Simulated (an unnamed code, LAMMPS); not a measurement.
**Convergence of a linear-scaling basis for glassy 62GeO2-38BaO (mol %) (76 atoms)**

Wanted: errors and times of a linear-scaling basis for glassy 62GeO2-38BaO (mol %) (76 atoms). A setting counts as converged where the r.m.s. difference of forces stays under 1 % of the r.m.s. force.

Program: the unnamed code. Level of theory: Kohn-Sham DFT, PBE, PAW (set soft_2), plane waves. Results are calculated unless marked as measured.

Most raw output is cut from this account.

## 1. The structure

The cell holds 76 atoms: 18 Ge, 11 Ba and 47 O. Its edges and angles: a = 10.830 Å, b = 10.830 Å, c = 10.830 Å, α = 90.0°, β = 90.0°, γ = 90.0°. 76 atoms (18 Ge, 11 Ba, 47 O) placed at random at 4.59 g/cm³, melted at 4000 K for 10 ps at fixed volume with the Morse and Coulomb pair potential with partial charges (Pedone, Malavasi, Menziani, Cormack and Segre, J. Phys. Chem. B 110, 11780 (2006)). Quenched from 4000 K to 300 K at 20 K/ps and fixed volume, held 10 ps at zero pressure, then minimised at fixed cell.

What the set-up can't give: The quench rate of 20 K/ps is orders of magnitude faster than experiment, which tends to freeze in extra defects. The network of bonds at the start is that of the classical potential that made the cell, and needn't be the one that DFT or experiment would give. Only the Γ point is sampled, in a cell whose shortest periodic width is 11 Å. No spin–orbit coupling is included, so levels derived from the heavy atoms are approximate.

## 2. The classical run that made the cell

A classical potential makes the cell, at a small fraction of what the same run would cost in DFT.

This step: classical MD, Morse and Coulomb pair potential with partial charges (Pedone, Malavasi, Menziani, Cormack and Segre, J. Phys. Chem. B 110, 11780 (2006)) (LAMMPS 22 Jul 2025 - Update 4).

Contents of in.lmp:

```
# melt-quench of Ge18Ba11O47
units metal
atom_style charge
boundary p p p
region box block 0 10.8869 0 10.8869 0 10.8869
create_box 3 box
mass 1 72.6300   # Ge
mass 2 137.3270   # Ba
mass 3 15.9990   # O
create_atoms 1 random 18 602735 NULL overlap 1.5 maxtry 2000
create_atoms 2 random 11 602742 NULL overlap 1.5 maxtry 2000
create_atoms 3 random 47 602749 NULL overlap 1.5 maxtry 2000
pair_style hybrid/overlay pedone 5.5 coul/long 8.0
pair_coeff * * coul/long
pair_coeff 1 3 pedone 0.158118 2.294230 2.261313 5   # Ge-O
pair_coeff 2 3 pedone 0.065011 1.547596 3.393410 5   # Ba-O
pair_coeff 3 3 pedone 0.042395 1.379316 3.618701 22   # O-O
set type 1 charge 2.4
set type 2 charge 1.2
set type 3 charge -1.2
kspace_style pppm 1.0e-4
neigh_modify delay 0 every 1 check yes
thermo_style custom step time temp pe press density
thermo_modify norm yes
timestep 0.002
thermo 100
min_style cg
minimize 1e-4 1e-4 200 2000
reset_timestep 0
velocity all create 4000 602736 mom yes dist gaussian
fix lim all nve/limit 0.05
fix lan all langevin 4000 4000 0.2 602737 zero yes
thermo 500
run 1000 post no
# [... 10 lines left out ...]
thermo 1666
fix md all npt temp 300 300 0.2 iso 0 0 2
run 5000 post no
unfix md
thermo 100
min_style cg
minimize 0 1e-3 2000 20000
write_dump all custom glass.dump id type xs ys zs modify sort id
```

Started as:

```console
$ lmp -in in.lmp -log none -nocite
```

## 3. Plane-wave single point

The first run fixes the reference, at a cutoff of 420 eV.

Contents of input.yaml:

```yaml
crystal:
  lattice:
    - [10.82987, 0.0, 0.0]
    - [0.0, 10.82987, 0.0]
    - [0.0, 0.0, 10.82987]
  atoms:
    - { symbol: Ge, position: [0.84768, 0.7882, 0.73106] }
    - { symbol: Ge, position: [0.48634, 0.32092, 0.27579] }
    - { symbol: Ge, position: [0.36754, 0.8396, 0.23519] }
    - { symbol: Ge, position: [0.75504, 0.16132, 0.40676] }
    - { symbol: Ge, position: [0.36042, 0.30822, 0.55273] }
    - { symbol: Ge, position: [0.49139, 0.02272, 0.46376] }
    - { symbol: Ge, position: [0.37575, 0.73393, 0.8452] }
    - { symbol: Ge, position: [0.44878, 0.58264, 0.11329] }
[... 64 atom lines left out ...]
    - { symbol: O, position: [0.71685, 0.85245, 0.03002] }
    - { symbol: O, position: [0.10732, 0.23035, 0.47348] }
    - { symbol: O, position: [0.74673, 0.71989, 0.35684] }
    - { symbol: O, position: [0.6969, 0.50306, 0.52072] }
kpoints:
  mp_grid: { grid: [1, 1, 1] }
hamiltonian:
  xc: pbe
scf:
  occupations: { method: fixed }
output:
  forces: true
  stress: true
  populations: intrinsic
  dos:
    method: { smearing: { sigma: 0.15 } }
    de: 0.1
    projected: { site_lists: { Ba: [Ba], Ge: [Ge], O: [O] } }
  eigenvalues: true
  write_density: true
  write_potential: true
  volumetric_format: npy
  elf: true
```

Started as:

```console
$ dft run input.yaml --threads 4 --pin off --max-ram 8192MiB --backend cpu --events-out ev --progress --plain --runs-dir out
```

Elapsed: 34 s, on 4 threads of Arm Neoverse V1, shared host; peak memory 1.7 GiB; 2.1 min of CPU time.

Read from the output:

| Quantity | Value |
| --- | --- |
| free energy | -169451.0120 eV |
| free energy per atom | -2229.6186 eV/atom |
| SCF cycles | 10 |
| pressure | 5.838 GPa |
| r.m.s. force component | 1.067 eV/Å |
| longest force | 3.256 eV/Å |
| Fermi energy | 6.012 eV |
| gap (highest filled to lowest empty level) | 2.175 eV |

The r.m.s. force component of 1.1 eV/Å sets the scale for the differences below.

## 4. Support functions low

The cell is solved in localised support functions.

This step: Kohn-Sham DFT, PBE, PAW (set soft_2), localised support functions (low) (unnamed code).

input.yaml, the sections that differ from step 3:

```yaml
scf:
  occupations: { method: fixed }
  eigensolver: { kind: { support_functions: { accuracy: low } } }
  max_iter: 150
output:
  forces: true
  eigenvalues: true
# crystal, kpoints, hamiltonian: as in step 3
```

Wall time 2.5 min (4 threads); peak memory 3.6 GiB; 9.6 min of CPU time.

The program notes that the band table was not solved further than the SCF left it and it switched symmetry off.

Keys that differ from the reference: support_functions.accuracy = "low" and scf.max_iter = 150.

Forces differ from the reference by 5.0 meV/Å r.m.s., 0.47 % of their size, within a tolerance of 1 %; the energy by -6.9 meV/atom. It took 2.5 min and 14 cycles; the reference's time can't be set against it, since the two runs asked for unlike analyses.

## 5. Support functions medium

The cell is solved in localised support functions. Besides, the program derives a nominal cutoff of 464 eV for this run, against the reference's 420.

This step: Kohn-Sham DFT, PBE, PAW (set soft_2), localised support functions (medium) (unnamed code).

input.yaml, the sections that differ from step 4:

```yaml
scf:
  occupations: { method: fixed }
  eigensolver: { kind: { support_functions: { accuracy: medium } } }
  max_iter: 150
# crystal, kpoints, hamiltonian, output: as in step 4
```

Run time: 2.7 min. Hardware: 4 threads; peak memory 3.7 GiB; 10 min of CPU time.

Keys that differ from the reference: support_functions.accuracy = "medium" and scf.max_iter = 150.

Forces differ from the reference by 5.1 meV/Å r.m.s., 0.48 % of their size, within a tolerance of 1 %; the energy by -6.9 meV/atom. It took 2.7 min and 15 cycles; the reference's time can't be set against it, since the two runs asked for unlike analyses.

## 6. Support functions medium, spacing 0.33 Å

The grid spacing sets how fine a wave the support functions can hold. Besides, the program derives a nominal cutoff of 464 eV for this run, against the reference's 420.

input.yaml, the sections that differ from step 5:

```yaml
scf:
  occupations: { method: fixed }
  eigensolver: { kind: { support_functions: { accuracy: medium, spacing: 0.33 } } }
  max_iter: 150
# crystal, kpoints, hamiltonian, output: as in step 5
```

The job ended after 87 s (4 threads; peak memory 2.1 GiB; 5.5 min of CPU time).

The program notes that the forces don't sum to zero within tolerance and the grid leaves an egg-box force.

Forces differ from the reference by 44 meV/Å r.m.s., 4.1 % of their size, over a tolerance of 1 %; the energy by +4.2 meV/atom and the gap by -0.015 eV. It took 87 s and 15 cycles; the reference's time can't be set against it, since the two runs asked for unlike analyses. The setting is coarser than the default on purpose.

## 7. Support functions medium, spacing 0.275 Å

input.yaml, the sections that differ from step 6:

```yaml
scf:
  occupations: { method: fixed }
  eigensolver: { kind: { support_functions: { accuracy: medium, spacing: 0.275 } } }
  max_iter: 150
# crystal, kpoints, hamiltonian, output: as in step 6
```

Elapsed: 2.2 min, on 4 threads; peak memory 2.7 GiB.

The program notes that the correction for the support functions is uncertain.

Forces differ from the reference by 1.8 meV/Å r.m.s., 0.17 % of their size, well within a tolerance of 1 %; the energy by -7.3 meV/atom. It took 2.2 min and 15 cycles; the reference's time can't be set against it, since the two runs asked for unlike analyses. The setting is coarser than the default on purpose.

## 8. All settings compared

Each row is set against the plane-wave reference (Kohn-Sham DFT, PBE, PAW (set soft_2), plane waves; r.m.s. force component 1.07 eV/Å). Energies are set beside the reference only for runs with its functional, potentials and electron count. Times are for 4 threads of Arm Neoverse V1, shared host. The reference's time includes the DOS, ELF, the stress and grids, which some other runs skip.

| run | Δ force, r.m.s. (meV/Å) | share of r.m.s. force (%) | Δ energy (meV/atom) | Δ gap (eV) | cycles | time | host memory (GiB) |
| --- | --- | --- | --- | --- | --- | --- | --- |
| reference | - | - | - | - | 10 | 34 s | 1.7 |
| support functions low | 5.02 | 0.471 | -6.88 | -4.0e-4 | 14 | 2.5 min | 3.6 |
| support functions medium | 5.07 | 0.475 | -6.89 | -5.0e-4 | 15 | 2.7 min | 3.7 |
| support functions medium, spacing 0.33 Å | 43.9 | 4.11 | 4.18 | -0.0148 | 15 | 87 s | 2.1 |
| support functions medium, spacing 0.275 Å | 1.85 | 0.173 | -7.26 | 2.0e-4 | 15 | 2.2 min | 2.7 |

## 9. The reference in detail

With the settings judged, the reference run is read for its physics.

Neighbours are counted within 2.27 Å (O-Ge), 3.38 Å (O-Ba).

Length of the force by element and coordination:

| element | coordination | atoms | mean length of the force (eV/Å) | spread | least | most |
| --- | --- | --- | --- | --- | --- | --- |
| Ba | all | 11 | 0.623 | 0.288 | 0.221 | 1.34 |
| Ba | 5 | 2 | 1.03 | 0.319 | 0.706 | 1.34 |
| Ba | 6 | 3 | 0.653 | 0.206 | 0.485 | 0.944 |
| Ba | 7 | 3 | 0.551 | 0.109 | 0.424 | 0.691 |
| Ba | 8 | 2 | 0.485 | 0.0249 | 0.461 | 0.510 |
| Ba | 9 | 1 | 0.221 | 0 | 0.221 | 0.221 |
| Ge | all | 18 | 1.04 | 0.575 | 0.253 | 2.24 |
| Ge | 4 | 15 | 1.02 | 0.624 | 0.253 | 2.24 |
| Ge | 5 | 3 | 1.11 | 0.169 | 0.880 | 1.29 |
| O | all | 47 | 2.10 | 0.683 | 0.531 | 3.26 |
| O | 2 | 9 | 1.67 | 0.541 | 0.804 | 2.49 |
| O | 3 | 24 | 2.01 | 0.734 | 0.531 | 3.14 |
| O | 4 | 11 | 2.45 | 0.333 | 2.04 | 3.26 |
| O | 5 | 3 | 2.85 | 0.271 | 2.49 | 3.13 |

Intrinsic-atomic-orbital charges by element and coordination:

| element | coordination | atoms | mean charge (e) | spread | least | most |
| --- | --- | --- | --- | --- | --- | --- |
| Ba | all | 11 | 1.82 | 0.0108 | 1.80 | 1.84 |
| Ba | 5 | 2 | 1.83 | 0.0054 | 1.82 | 1.83 |
| Ba | 6 | 3 | 1.82 | 0.0141 | 1.81 | 1.84 |
| Ba | 7 | 3 | 1.81 | 0.0039 | 1.80 | 1.81 |
| Ba | 8 | 2 | 1.82 | 0.0046 | 1.81 | 1.82 |
| Ba | 9 | 1 | 1.81 | 0 | 1.81 | 1.81 |
| Ge | all | 18 | 1.50 | 0.0628 | 1.34 | 1.59 |
| Ge | 4 | 15 | 1.50 | 0.0677 | 1.34 | 1.59 |
| Ge | 5 | 3 | 1.49 | 0.0263 | 1.45 | 1.52 |
| O | all | 47 | -0.999 | 0.147 | -1.27 | -0.833 |
| O | 2 | 9 | -0.851 | 0.0202 | -0.898 | -0.833 |
| O | 3 | 24 | -0.982 | 0.131 | -1.27 | -0.856 |
| O | 4 | 11 | -1.10 | 0.117 | -1.24 | -0.907 |
| O | 5 | 3 | -1.22 | 0.0129 | -1.24 | -1.20 |

States in the cell by windows of 1 eV, zero at the Fermi level; the larger projections on atomic orbitals stand beside the total:

| from (eV) | to (eV) | total | O p | Ge p | Ba p |
| --- | --- | --- | --- | --- | --- |
| -14 | -13 | 0.0 | 0.0 | 0.0 | 0.0 |
| -13 | -12 | 11.8 | 0.2 | 0.1 | 11.3 |
| -12 | -11 | 33.0 | 0.9 | 0.2 | 31.3 |
| -11 | -10 | 23.8 | 2.2 | 0.2 | 20.0 |
| -10 | -9 | 7.6 | 4.2 | 0.4 | 0.2 |
| -9 | -8 | 6.5 | 3.8 | 0.5 | 0.1 |
| -8 | -7 | 12.2 | 7.7 | 1.4 | 0.1 |
| -7 | -6 | 11.8 | 8.2 | 2.2 | 0.1 |
| -6 | -5 | 12.4 | 9.0 | 2.6 | 0.1 |
| -5 | -4 | 27.0 | 20.2 | 3.5 | 0.3 |
| -4 | -3 | 41.2 | 34.3 | 3.7 | 0.3 |
| -3 | -2 | 55.4 | 51.0 | 1.5 | 0.3 |
| -2 | -1 | 65.3 | 61.3 | 0.9 | 0.5 |
| -1 | 0 | 39.1 | 37.2 | 0.4 | 0.3 |
| 0 | 1 | 1.0 | 1.0 | 0.0 | 0.0 |
| 1 | 2 | 0.1 | 0.0 | 0.0 | 0.0 |
| 2 | 3 | 1.9 | 0.2 | 0.1 | 0.0 |
| 3 | 4 | 11.3 | 1.4 | 1.0 | 0.0 |
| 4 | 5 | 28.0 | 2.4 | 2.6 | 0.1 |

With fixed occupations the program's Fermi level is the highest filled level; weight inside the gap is the broadening of levels at its edges.

Between -26 and -14 eV lie 282 more states.

The levels nearest the highest filled one (over half full), pooled over k-points and spins:

| level less the highest filled one (eV) | occupation |
| --- | --- |
| -0.478 | 2 |
| -0.423 | 2 |
| -0.377 | 2 |
| -0.213 | 2 |
| -0.165 | 2 |
| 0 | 2 |
| 2.17 | 0 |
| 3.41 | 0 |
| 3.72 | 0 |
| 3.83 | 0 |
| 3.88 | 0 |
| 3.91 | 0 |

ELF in the bc plane at fractional x = 0.499, with atoms of Ge and Ba and O within 0.2 Å of it. It is the smooth field of the valence electrons, not physical close to the nuclei.

Ten even steps from '_' (0.00) to '@' (0.88), each cell a mean:
```
::----..____--%%@@@@@@@@@@==______________________________..
____....____++@@%%--::##@@##..________..______::==++==..____
..==++++::__++@@%%::..**@@%%::____________..--**%%@@%%++..__
--**%%##++..::%%@@@@%%@@@@**..____________::++%%####@@##::..
==**%%%%**..__--**%%%%##==..______________::**@@##**%%**::::
::==****==..______......____________..____..==##%%%%##--::::
....::::..______..==++++++--______..::..____..--==--::::::::
==..__________::**%%@@@@@@##--______....__________..--++****
%%--__________::##@@####@@%%==__________________..==##%%##%%
%%==..__....__..**%%####@@%%--______--++++==::__..**@@%%++##
++::..--====::__::**%%%%##==..__..++@@@@@@@@%%::__==%%%%%%%%
....::==**##++..__..::::..______--@@@@**++%%@@##____--====--
____..--**##++..________________++@@%%::__++@@%%..____..::..
____::::--==::______..::::..____--@@@@##**%%@@**__..--==--::
::::......______....::----::____..++%%@@@@%%**..__--##%%##==
--..__________..::::::::::..________::::::....____==##@@%%##
--__________..::..____..::......______::==++==::__::++##%%**
______..--====--..____::==**##++::__::**@@@@@@**::__::--==::
______..++####++--..::==%%%%%%%%==..::**%%@@@@%%--..________
::--::..==##%%##==::::##%%++##%%==::::==%%@@@@##--__________
##%%##--::==##**--....**@@%%%%**::....::==++++--________..--
@@@@@@##::..----..____--**##++--::....::....________..__..++
@@@@@@%%==________....__........::::::::..______________..**
%%@@@@##--____::**##%%**--______........________________..==
```
Columns run along b (10.8 Å), rows up along c (10.8 Å). Atoms in or near the plane, at fractional coordinates: Ge at (0.32, 0.28), Ge at (0.02, 0.46), Ba at (0.33, 0.90), Ba at (0.67, 0.47), O at (0.36, 0.62), O at (0.83, 0.82), O at (0.94, 0.60), O at (0.45, 0.18).

(Part 1 of 2 ends here.)

[Logs are printed without paths, hosts, clocks, repeated set-up lines and the standing remarks that a program may print on its own settings, such as how far it seeks lower states.]

[Hosts, paths, dates, database ids (printed as entryN), source tags and the programs' standing remarks are cut or masked in the printed files.]
